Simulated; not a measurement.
# MgTe: optical spectrum from first principles

What colour and refractive index does MgTe have at this level of theory?

Method: DFT, PBE, plane-wave PAW, default files, scalar-relativistic, independent-particle optical response without local fields.

### Step 1. The structure

The structure is hexagonal, space group P6_3mc (No. 186). Conventional cell: a = 4.520 Å, b = 4.520 Å, c = 7.330 Å, α = 90.00°, β = 90.00°, γ = 120.00°. Te has 4 Mg at 2.74 to 2.82 Å nearest. Mg has 4 Te at 2.74 to 2.82 Å nearest. Farther neighbours and most contacts between anions are not listed.

### Step 2. Ground state and bands

The self-consistent density comes first; it also tells whether there is a gap, which decides the occupations and the need for a Drude term.

This step: DFT, PBE, plane-wave PAW, default files, scalar-relativistic, ground state.

input.yaml

```yaml
crystal:
  lattice:
    - [4.52, 0.0, 0.0]
    - [-2.26, 3.9144348251, 0.0]
    - [0.0, 0.0, 7.33]
  atoms:
    - { symbol: Te, position: [0.6666666667, 0.3333333333, 0.885] }
    - { symbol: Te, position: [0.3333333333, 0.6666666667, 0.385] }
    - { symbol: Mg, position: [0.6666666667, 0.3333333333, 0.5] }
    - { symbol: Mg, position: [0.3333333333, 0.6666666667, 0.0] }
kpoints:
  mp_grid: { grid: [6, 6, 3] }
  band_path:
    path:
      - [[0.0, 0.0, 0.0], [0.5, 0.0, 0.0], [0.33333333, 0.33333333, 0.0], [0.0, 0.0, 0.0], [0.0, 0.0, 0.5], [0.5, 0.0, 0.5], [0.33333333, 0.33333333, 0.5], [0.0, 0.0, 0.5]]
      - [[0.5, 0.0, 0.5], [0.5, 0.0, 0.0]]
      - [[0.33333333, 0.33333333, 0.0], [0.33333333, 0.33333333, 0.5]]
    npoints: 6
scf:
  occupations: { method: fermi_dirac, width: 0.05 }
  n_extra_bands: 8
hamiltonian:
  xc: pbe
  pseudopotentials: { kind: paw }
output:
  forces: true
  stress: true
  populations: true
  write_bands: true
  write_density: true
  write_potential: true
  elf: true
  volumetric_format: npy
```

Command:

```bash
> dft run input.yaml --threads 4 --pin off --max-ram 8192MiB --backend cpu --events-out ev --progress --plain --runs-dir out
```

Numbers of over 12 decimals in the logs are rounded to 6 here.

The program printed:

```text
scf.n_extra_bands = 8 over 26 filled bands (N_el = 52.0): the run solves 34 bands
Engine: dft, x86_64-unknown-linux-gnu
Pseudopotentials: kind: paw
Pseudopotential: Te, paw, valence charge 16, recommended cutoff 420 eV (normal), Te.paw
Pseudopotential: Mg, paw, valence charge 10, recommended cutoff 420 eV (normal), Mg.paw
Functional definition: PBE
  parameter kappa = 0.804
  parameter beta = 0.066725
  exchange = pbe_x(kappa = kappa, mu = beta*pi^2/3)
  correlation = pbe_c(beta = beta)
Crystal: 4 atoms, lattice volume = 129.691 Å³
Basis set: ecut = 420 eV, 2539 PW (Γ), exchange–correlation on 64×64×100 points (8 copies of the dense FFT grid, shifted against one another)
Bands: 34, of which v1, the nominal top of the filled ones, is band 26 counted from 1 (25 counted from 0)
Symmetry: 12 space group operations
Space group: P63mc (ITA 186), of the structure as read, at distance tolerance 5.1e-5 Å
k-points: 14 of 108 (time reversal used)
Non-local potential: Te, projectors of the file, l = 0: 2, l = 1: 2, l = 2: 2, l = 3: 2
Non-local potential: Mg, projectors of the file, l = 0: 3, l = 1: 2, l = 2: 1
PAW form: soft (Blöchl's): semilocal exchange-correlation on the pseudo side does not see the compensation charge
PAW one-centre angular grid: Te, 590 points (default); XC on 64 Gauss nodes
PAW one-centre angular grid: Mg, 110 points (default); XC on 64 Gauss nodes
Initial density: superposition of atomic densities (neutral atoms: chi_scale 0, normalization atom), corrected by the library's trained network
Initial wavefunctions: pseudopotential atomic-orbital guess
Functional: x = pbe(κ = 0.804, μ = 0.219515), c = pbe(β = 0.066725)
SCF iter   1: F=—  HF=-17810.979300 eV  |F-HF|=—  |Δ(HF+E_count)|=         —  Δρ=7.82e-4  dr2=1.31e-3  ethr=1.77e-3  ⟨swp⟩=9.3  Hψ=2460  notcnv=0
preconditioner: auto → Resta (q_TF=auto, 2.343 Å⁻¹)  ε∞=3.0  [insulator: Δε(μ)=2.552 eV  Ē_g=9.287 eV  σ=0.050 eV  W_gap=1.00  n_scr=22 (ndim 8)  ℏωp=13.0 eV  f_vac=0.097  D(μ)=0.00/eV (n_scr^D=0)  ε∞_Penn≈3.0]
SCF iter   2: F=—  HF=-17810.976865 eV  |F-HF|=—  |Δ(HF+E_count)|=   2.43e-3  Δρ=5.05e-4  dr2=7.06e-4  ethr=2.53e-6  ⟨swp⟩=3.4  Hψ=1149  notcnv=0  defer=11
SCF iter   3: F=—  HF=-17810.976715 eV  |F-HF|=—  |Δ(HF+E_count)|=   1.50e-4  Δρ=1.57e-4  dr2=3.81e-5  ethr=1.36e-6  ⟨swp⟩=3.0  Hψ=713  notcnv=0  defer=11
SCF iter   4: F=—  HF=-17810.976778 eV  |F-HF|=—  |Δ(HF+E_count)|=   6.32e-5  Δρ=8.50e-5  dr2=9.99e-6  ethr=7.33e-8  ⟨swp⟩=2.7  Hψ=743  notcnv=0  defer=11
SCF iter   5: F=—  HF=-17810.976780 eV  |F-HF|=—  |Δ(HF+E_count)|=   1.80e-6  Δρ=2.59e-5  dr2=1.07e-6  ethr=1.92e-8  ⟨swp⟩=2.9  Hψ=802  notcnv=0  defer=11
SCF iter   6: F=-17810.976780 eV  HF=-17810.976780 eV  |F-HF|=8.19e-9  |Δ(HF+E_count)|=   2.37e-7  Δρ=4.08e-6  dr2=2.22e-8  ethr=1.92e-10  ⟨swp⟩=12.8  Hψ=3887  notcnv=0
SCF 1 converged in 6 iterations: F = -17810.976780 eV  dr2 = 2.22e-8
  greatest PAW one-centre occupation: 1.000 electrons in one spin orbital (limit 2), on the Mg atom at site 3 (counted from 0), in its partial waves of l = 0
NSCF: frozen V_eff on 57 k-points
SCF converged after 6 iterations
Free energy (F): -17810.976780 eV
Harris-Foulkes:  -17810.976780 eV  (|F-HF|=8.19e-9)
Internal energy: -17810.976780 eV  (E = F + TS)
E sigma→0 (E₀):  -17810.976780 eV
Fermi energy:    6.110065 eV
--- Per-component energies (eV) ---
  E_band       = -1316.391124
  E_kinetic    = 514.219791
  E_local      = -6541.928341  (includes V_loc(G=0)·N_el)
  E_nonlocal   = -428.059197
  E_hartree    = 3121.303818
  E_xc         = -307.274016
  E_vxc        = -284.093295  (∫ρ·V_xc dr)
  E_paw        = -9911.332372  (= ΣΔE_a)
  E_vpaw       = -819.139725  (= ΣTr[D̂ρ^β])
  E_aug_tail   = -0.000399  (compensation charges beyond the density's cutoff)
  E_ewald      = -4257.906065
  E_smearing   = -0.000000  (= −TS)
  E_closure    = 0.000000  (closes the sum)
  Σ components = -17810.976780   (vs F -17810.976780, Δ=0.00e0)
--- Forces (eV/Å), atoms counted from 1 ---
  atom   1  Te     0.00000000    -0.00000000    -0.23359400
  atom   2  Te    -0.00000000    -0.00000000    -0.23359400
  atom   3  Mg     0.00000000     0.00000000     0.23363064
  atom   4  Mg     0.00000000    -0.00000000     0.23363064
  max |Σ_I F_I| component: 7.33e-5 eV/Å
--- Stress (GPa, compression-positive) ---
        2.872861       0.000000      -0.000000
        0.000000       2.872861      -0.000000
       -0.000000       0.000000       1.496941
  P = ⅓ Tr σ = 2.4142 GPa (24.142 kbar)
--- Band table (eV; the first three rows and the last of 14) ---
  k-point 0: bands = [... 22 lower, 4.1668, 4.6677, 4.6677, 4.8191, 7.3805, 7.7337, 10.0365, 10.0365, ... 4 higher]
  k-point 1: bands = [... 22 lower, 4.2821, 4.2821, 4.5318, 4.5318, 8.0157, 8.2943, 10.1087, 10.1087, ... 4 higher]
  k-point 2: bands = [... 22 lower, 3.7199, 3.9259, 4.5608, 4.6790, 8.2886, 8.4615, 9.7914, 10.3420, ... 4 higher]
  k-point 13: bands = [... 22 lower, 2.4286, 2.9229, 3.9295, 3.9295, 9.0320, 9.0320, 9.1182, 10.6447, ... 4 higher]
--- Löwdin populations: 4 sites ---
  site symbol       q [e]
     0     Te     17.1841
     1     Te     17.1841
     2     Mg      8.6746
     3     Mg      8.6746
  spilling = 0.005435 (of n_electrons = 52.000000)
```

Run time: 4.8 s. Hardware: 4 threads of AMD EPYC 7R43, shared host; peak memory 0.53 GiB; 18 s of CPU time.

Read-outs, printed or worked out from the files:

- free energy: -17810.9768 eV
- Fermi energy: 6.110 eV
- gap by band count: 2.561 eV
- electrons: 52
- symmetry operations: 12
- pressure: 2.414 GPa
- gap on the k-mesh: 2.561 eV
- volume: 129.7 Å³
- gap on the path: 2.561 eV
- least direct gap on the path: 2.561 eV

There is a gap, 2.56 eV on the path, so no carriers' term is needed. The cell is left with a pressure of 2.4 GPa and forces up to 0.23 eV/Å, as it stands unrelaxed at this level.

The electronic bands at the labelled points (eV, zero at the Fermi level; v1 is the highest filled band, c1 the lowest empty one):

```csv
point,v4,v3,v2,v1,c1,c2,c3,c4
Γ,-1.94,-1.44,-1.44,-1.29,1.27,1.62,3.93,3.93
halfway,-3.04,-2.38,-1.67,-1.62,2.27,2.58,3.69,4.29
M,-3.38,-2.71,-2.37,-1.90,1.74,2.54,2.99,4.22
halfway,-3.37,-3.10,-2.47,-2.40,2.49,2.79,3.56,4.40
K,-3.88,-2.87,-2.80,-2.80,2.18,4.52,4.52,4.79
halfway,-3.41,-2.58,-1.97,-1.73,3.06,3.11,3.40,3.58
Γ,-1.94,-1.44,-1.44,-1.29,1.27,1.62,3.93,3.93
halfway,-1.88,-1.88,-1.52,-1.52,1.79,1.97,3.96,3.96
A,-1.71,-1.71,-1.71,-1.71,2.17,2.17,4.17,4.17
halfway,-2.40,-2.40,-2.06,-2.06,2.51,2.51,3.70,3.70
L,-2.35,-2.35,-2.26,-2.26,1.89,1.89,2.87,2.87
halfway,-2.99,-2.99,-2.06,-2.06,2.35,2.35,3.44,3.44
H,-3.45,-3.45,-1.98,-1.98,2.57,2.57,3.83,3.83
halfway,-2.49,-2.49,-2.21,-2.21,2.88,2.88,3.74,3.74
A,-1.71,-1.71,-1.71,-1.71,2.17,2.17,4.17,4.17
jump to L,-2.35,-2.35,-2.26,-2.26,1.89,1.89,2.87,2.87
halfway,-2.96,-2.61,-2.13,-2.04,1.81,1.90,3.42,3.71
M,-3.38,-2.71,-2.37,-1.90,1.74,2.54,2.99,4.22
jump to K,-3.88,-2.87,-2.80,-2.80,2.18,4.52,4.52,4.79
halfway,-3.77,-3.06,-2.38,-2.38,2.67,3.31,3.31,4.70
H,-3.45,-3.45,-1.98,-1.98,2.57,2.57,3.83,3.83
```

Valence density in the ac plane at fractional y = 0.333, with atoms of Te and Mg within 0.2 Å of it. It is the smooth field of the valence electrons, not physical close to the nuclei.

Values in e/Å³, 22 rows by 14 columns, each cell a mean:
```
 0  0  0  0  0  0  0  1  3  5  3  1  1  0
 0  0  0  0  0  0  1  2  8 12 10  3  1  0
 0  0  0  0  0  0  1  3  9 15 12  4  1  0
 0  0  0  0  0  0  0  1  5  8  6  2  1  0
 0  0  0  0  0  0  0  1  1  2  1  1  0  0
 0  0  0  0  0  0  0  0  0  1  1  0  0  0
 0  0  0  0  0  0  0  0  0  0  0  0  0  0
 0  0  0  0  0  0  0  0  0  0  0  0  0  0
 0  0  0  0  0  0  0  0  0  1  0  0  0  0
 0  0  0  0  0  0  0  0  4  9  6  1  0  0
 0  0  0  0  0  0  0  1 10 24 16  2  0  0
 0  0  0  0  0  0  0  1  7 16 10  1  0  0
 0  0  0  0  0  0  0  0  1  2  1  0  0  0
 0  0  0  0  0  0  0  0  0  0  0  0  0  0
 0  0  0  0  0  0  0  0  0  0  0  0  0  0
 0  0  0  0  0  0  0  0  0  0  0  0  0  0
 0  0  0  0  0  0  0  0  0  0  0  0  0  0
 0  0  0  0  0  0  0  0  0  0  0  0  0  0
 0  0  0  0  0  0  0  0  0  0  0  0  0  0
 0  0  0  0  0  0  0  0  0  0  0  0  0  0
 0  0  0  0  0  0  0  0  0  0  0  0  0  0
 0  0  0  0  0  0  0  0  1  1  1  0  0  0
```
Atoms in or near the plane, at fractional coordinates: Te at (0.67, 0.88), Mg at (0.67, 0.50).

Electrostatic potential energy in the ac plane at fractional y = 0.333, with atoms of Te and Mg within 0.2 Å of it. With pseudopotentials it is smooth inside the atoms' cores, unlike the true potential.

Values in eV, 22 rows by 14 columns, each cell a mean:
```
  6   6   6   6   6   5  -2 -11  -2   5   2 -11  -5   4
  6   7   7   7   7   4  -7  -6  13  14  14   0  -9   2
  7   8   8   8   7   4  -8  -4  14  14  14   4 -10   1
  8   9   9   9   8   6  -4 -10   7  14  10  -7  -8   4
  9   9   9   9   9   7   2  -7 -10  -7  -9  -9   0   6
  9   9  10  10   9   8   6   3  -2  -5  -4   2   6   8
  9  10  10  10   9   9   8   6   5   4   4   6   7   8
  9   9  10   9   9   8   7   5   2   1   2   4   6   8
  8   9   9   9   9   7   4   0  -7 -12  -9  -2   3   6
  8   8   9   9   8   6   1  -9 -29 -33 -31 -14   0   5
  7   8   8   8   7   5   0 -16 -34 -34 -33 -24  -3   4
  6   6   6   6   6   5   0 -13 -33 -33 -33 -20  -2   4
  6   5   5   5   6   6   3  -3 -16 -24 -20  -6   2   5
  6   5   4   5   6   7   6   3   0  -2  -1   2   5   7
  7   6   5   6   7   8   7   6   5   4   5   6   7   8
  8   8   7   7   8   9   9   8   8   7   8   8   9   9
  9   9   8   9   9   9   9   9   9   9   9   9   9   9
  9   9   9   9   9   9   9   9   9   9   9   9   9   9
  9   8   8   8   9   9   9   9   9   9   9   9   9   9
  8   7   7   7   8   8   9   8   8   8   8   8   9   9
  7   6   6   6   7   8   7   6   3   2   3   5   7   8
  7   6   5   5   6   7   5  -1  -9 -12 -11  -4   3   6
```
Atoms in or near the plane, at fractional coordinates: Te at (0.67, 0.88), Mg at (0.67, 0.50).

### Step 3. Spectrum

The spectrum is a sum over vertical transitions between filled and empty bands at the fixed density, so many empty bands are needed.

This step: DFT, PBE, plane-wave PAW, default files, scalar-relativistic, independent-particle optical response without local fields.

input.yaml, the sections that differ from step 2:

```yaml
kpoints:
  mp_grid: { grid: [6, 6, 3] }
scf:
  occupations: { method: fixed }
output:
  optics:
    e_range: [0, 22]
    de: 0.05
    sigma: 0.1
    nscf_kmesh: { grid: [9, 9, 5] }
    bands: { spectra_wanted_up_to: 22 }
# crystal, hamiltonian: as in step 2
```

The program printed:

```text
[...]
Crystal: 4 atoms, lattice volume = 129.691 Å³
Basis set: ecut = 420 eV, 2539 PW (Γ)
Bands: 32, of which v1, the nominal top of the filled ones, is band 26 counted from 1 (25 counted from 0)
Symmetry: 12 space group operations
[...]
k-points: 14 of 108 (time reversal used)
[...]
SCF iter   1: F=—  HF=-17810.979434 eV  |F-HF|=—  |Δ(HF+E_count)|=         —  Δρ=7.68e-4  dr2=1.44e-3  ethr=1.77e-3  ⟨swp⟩=5.0  Hψ=1768  notcnv=0  defer=51
[...]
SCF iter  10: F=-17810.976778 eV  HF=-17810.976778 eV  |F-HF|=7.28e-12  |Δ(HF+E_count)|=  5.46e-11  Δρ=2.61e-8  dr2=1.52e-12  ethr=1.00e-12  ⟨swp⟩=10.4  Hψ=2157  notcnv=0
SCF 1 converged in 10 iterations: F = -17810.976778 eV  dr2 = 1.52e-12
[...]
NSCF: frozen V_eff on 36 k-points
[...]
output.optics: what the bands over the 93 summed would add to eps1, eps2 and the energy-loss function is held between a lower and an upper bound (5 Lanczos steps). eps1, eps2 and their loss function (loss_summed_bands) are given on every row as the summed bands alone make them. Along an axis, on a row where the two bounds hold the loss function to about 1 % of the greater of itself and 0.5 % of |1/eps|, its cell (loss_completed) is given, with the completed eps1 and eps2 that it is formed of (a cell that is left empty reads nan in the table and null in the record). The two bounds hold it so along every axis on all 441 rows up to 22.000 eV. [rest of the remark cut]
SCF converged after 10 iterations
Free energy (F): -17810.976778 eV
[...]
Internal energy: -17810.976778 eV  (E = F + TS)
E sigma→0 (E₀):  -17810.976778 eV
Fermi energy:    4.819026 eV
[...]
--- Band table (eV; the first three rows and the last of 14) ---
  k-point 0: bands = [... 22 lower, 4.1667, 4.6677, 4.6677, 4.8190, 7.3804, 7.7336, 10.0365, 10.0365, ... 2 higher]
  k-point 1: bands = [... 22 lower, 4.2821, 4.2821, 4.5317, 4.5317, 8.0156, 8.2943, 10.1087, 10.1087, ... 2 higher]
  k-point 2: bands = [... 22 lower, 3.7198, 3.9259, 4.5608, 4.6789, 8.2885, 8.4615, 9.7913, 10.3419, ... 2 higher]
  k-point 13: bands = [... 22 lower, 2.4286, 2.9229, 3.9294, 3.9294, 9.0320, 9.0320, 9.1182, 10.6445, ... 2 higher]
```

Run time: 92 s. Hardware: 4 threads; peak memory 1.6 GiB.

This step gave:

```
electronic dielectric constant ε∞, mean over x, y and z (by symmetry where fewer were run)                                                          : 6.075
absorption onset, first axis (α over 10⁴ cm⁻¹, or the direct gap if that lies higher)                                                               : 2.743 eV
main peak of Im epsilon, first axis                                                                                                                 : 4.566 eV
centre of weight of the strongest loss peak in the window                                                                                           : 14.13 eV
photocurrent from vertical transitions in a film 500 nm thick on a perfect mirror (two passes), AM1.5G, no front reflection, all carriers collected : 3.777 mA/cm²
least direct gap on the mesh                                                                                                                        : 2.561 eV
bands summed                                                                                                                                        : 93
spectra valid up to                                                                                                                                 : 31.35 eV
program's estimate of the k-sum error in Im epsilon                                                                                                 : 0.07 %
electrons in the f-sum                                                                                                                              : 31.55
```

The Im ε has structure finer than the step of the table below, so its rows give means over 0.5 eV, whole bins alone (the curve runs from 0 to 22 eV). Peaks (eV: height): E ∥ x or y 4.55: 21.4; E ∥ z 4.45: 19.0, 5.20: 13.2.

Im ε against photon energy; means over each step:

```csv
photon energy (eV),E ∥ x or y,E ∥ z
2.0,0,0
2.5,0.0294,0.165
3.0,0.626,0.907
3.5,1.54,1.68
4.0,6.87,10.5
4.5,17.3,15.8
5.0,11.2,10.7
5.5,10.3,10.6
6.0,8.89,8.13
6.5,7.27,6.63
7.0,5.16,4.88
7.5,3.52,3.57
8.0,2.76,2.77
8.5,1.93,1.77
9.0,1.43,1.34
9.5,1.10,1.12
10.0,0.868,0.908
10.5,0.671,0.739
11.0,0.515,0.590
11.5,0.441,0.528
12.0,0.416,0.449
12.5,0.463,0.415
13.0,0.475,0.377
13.5,0.389,0.346
14.0,0.321,0.317
14.5,0.384,0.343
15.0,0.338,0.343
15.5,0.283,0.296
16.0,0.263,0.249
16.5,0.215,0.229
17.0,0.195,0.216
17.5,0.183,0.205
18.0,0.155,0.165
18.5,0.139,0.137
19.0,0.129,0.134
19.5,0.121,0.118
20.0,0.105,0.0926
20.5,0.0935,0.0774
21.0,0.0815,0.0684
21.5,0.0747,0.0621
```

Re ε against photon energy:

```csv
photon energy (eV),E ∥ x or y,E ∥ z
0.0,6.03,6.17
0.5,6.08,6.22
1.0,6.23,6.39
1.5,6.52,6.71
2.0,7.01,7.26
2.5,7.87,8.39
3.0,9.24,9.58
3.5,11.6,12.2
4.0,14.1,14.4
4.5,11.8,2.87
5.0,-0.219,4.97
5.5,-0.455,-1.70
6.0,-1.90,-1.26
6.5,-2.36,-2.61
7.0,-3.89,-3.69
7.5,-3.07,-3.02
8.0,-2.94,-2.67
8.5,-2.40,-2.44
9.0,-1.89,-1.71
9.5,-1.53,-1.38
10.0,-1.26,-1.08
10.5,-0.940,-0.834
11.0,-0.684,-0.658
11.5,-0.451,-0.509
12.0,-0.189,-0.282
12.5,-0.0958,-0.221
13.0,-0.0800,-0.0719
13.5,-0.0330,0.0257
14.0,0.0857,0.108
14.5,0.187,0.199
15.0,0.161,0.206
15.5,0.221,0.218
16.0,0.252,0.286
16.5,0.299,0.331
17.0,0.349,0.348
17.5,0.386,0.401
18.0,0.422,0.409
18.5,0.465,0.459
19.0,0.496,0.499
19.5,0.522,0.510
20.0,0.543,0.543
20.5,0.572,0.579
21.0,0.595,0.604
21.5,0.621,0.640
22.0,0.636,0.666
```

Refractive index n and extinction k against photon energy:

```csv
photon energy (eV),"n, E ∥ x or y","k, E ∥ x or y","n, E ∥ z","k, E ∥ z"
0,2.46,0,2.48,0
2,2.65,0,2.69,0
4,3.87,0.896,4.02,1.34
6,1.91,2.35,1.78,2.10
8,0.743,1.87,0.793,1.82
10,0.360,1.18,0.421,1.12
12,0.354,0.560,0.354,0.638
14,0.455,0.348,0.469,0.333
16,0.557,0.241,0.577,0.219
18,0.660,0.116,0.652,0.123
20,0.740,0.0703,0.740,0.0618
22,0.798,0.0390,0.817,0.0415
```

Values under 1 per cm are given as 1. Absorption coefficient against photon energy:

```csv
photon energy (eV),E ∥ x or y (1/cm),E ∥ z (1/cm)
0,1,1
1,1,1
2,1,1
3,32743,45037
4,3.6e5,5.4e5
5,1.1e6,9.1e5
6,1.4e6,1.3e6
7,1.6e6,1.6e6
8,1.5e6,1.5e6
9,1.3e6,1.3e6
10,1.2e6,1.1e6
11,9.8e5,9.7e5
12,6.8e5,7.8e5
13,7.0e5,6.4e5
14,4.9e5,4.7e5
15,4.9e5,4.7e5
16,3.9e5,3.6e5
17,2.7e5,3.0e5
18,2.1e5,2.2e5
19,1.7e5,1.8e5
20,1.4e5,1.3e5
21,1.1e5,92878
22,86941,92513
```

The reflectivity at normal incidence has structure finer than the step of the table below, so its rows give means over 0.5 eV, whole bins alone (the curve runs from 0 to 22 eV). Peaks (eV: height): E ∥ x or y 4.65: 51.7, 8.65: 56.4; E ∥ z 4.55: 50.1, 8.60: 58.5.

The reflectivity at normal incidence by photon energy; means over each step:

```csv
photon energy (eV),E ∥ x or y (%),E ∥ z (%)
0.5,17.9,18.3
1.0,18.3,18.8
1.5,19.1,19.6
2.0,20.4,21.1
2.5,22.6,23.7
3.0,25.7,26.4
3.5,30.3,31.6
4.0,37.3,41.0
4.5,47.7,47.2
5.0,43.4,39.0
5.5,42.4,45.8
6.0,45.3,44.5
6.5,46.9,47.2
7.0,52.8,51.0
7.5,52.0,51.0
8.0,53.5,52.3
8.5,55.3,57.5
9.0,55.0,53.9
9.5,54.7,51.9
10.0,54.6,50.5
10.5,53.5,48.8
11.0,52.0,47.6
11.5,46.2,43.7
12.0,34.7,37.7
12.5,26.2,33.7
13.0,24.1,27.2
13.5,23.9,21.7
14.0,18.1,16.8
14.5,12.9,12.3
15.0,14.3,11.9
15.5,11.8,11.5
16.0,10.2,9.19
16.5,8.45,7.30
17.0,6.65,6.43
17.5,5.56,5.43
18.0,4.67,4.99
18.5,3.77,3.87
19.0,3.13,3.15
19.5,2.71,2.89
20.0,2.37,2.40
20.5,1.99,1.92
21.0,1.71,1.59
21.5,1.46,1.28
```

At chosen wavelengths:

```csv
wavelength (nm),n xy,k xy,R (%) xy,1/α xy,n z,k z,R (%) z,1/α z
1550,2.48,0.000,18.1,over 1 mm,2.51,0.000,18.5,over 1 mm
1064,2.51,0.000,18.5,over 1 mm,2.55,0.000,19.0,over 1 mm
405,3.07,0.117,25.9,275 nm,3.13,0.157,26.7,206 nm
365,3.29,0.158,28.6,184 nm,3.37,0.196,29.5,149 nm
308,3.88,0.917,37.0,27 nm,4.01,1.377,40.6,18 nm
248,2.20,2.249,42.5,8.8 nm,2.86,1.794,36.8,11 nm
193,1.64,2.223,44.9,6.9 nm,1.50,2.210,46.1,7.0 nm
```

Rows near the edge hang on the gap, which this functional as a rule makes too small, and phonon-assisted absorption is left out.

A film 1 µm thick would pass 63 % of daylight and look yellow-green in transmission (x = 0.378, y = 0.445). A larger true gap would move the edge to shorter wavelengths and change the colour.

At 1064 nm the birefringence n(z) − n(x) is +0.033: the crystal is uniaxial positive at this level.

The f-sum over the summed bands holds 31.5 of the cell's 52 electrons outside the frozen cores, 36 of which lie in bands more than 12 eV below the Fermi level, whose transitions come at higher energies. Up to 22 eV the strength has a mean oscillator energy of 6.0 eV, well above the main peak, so higher transitions carry much of it.

(Continued in part 2 of 2.)

[Logs are printed without paths, hosts, clocks, repeated set-up lines and the standing remarks that a program may print on its own settings, such as how far it seeks lower states.]

[Hosts, paths, dates, database ids (printed as entryN), source tags and the programs' standing remarks are cut or masked in the printed files.]
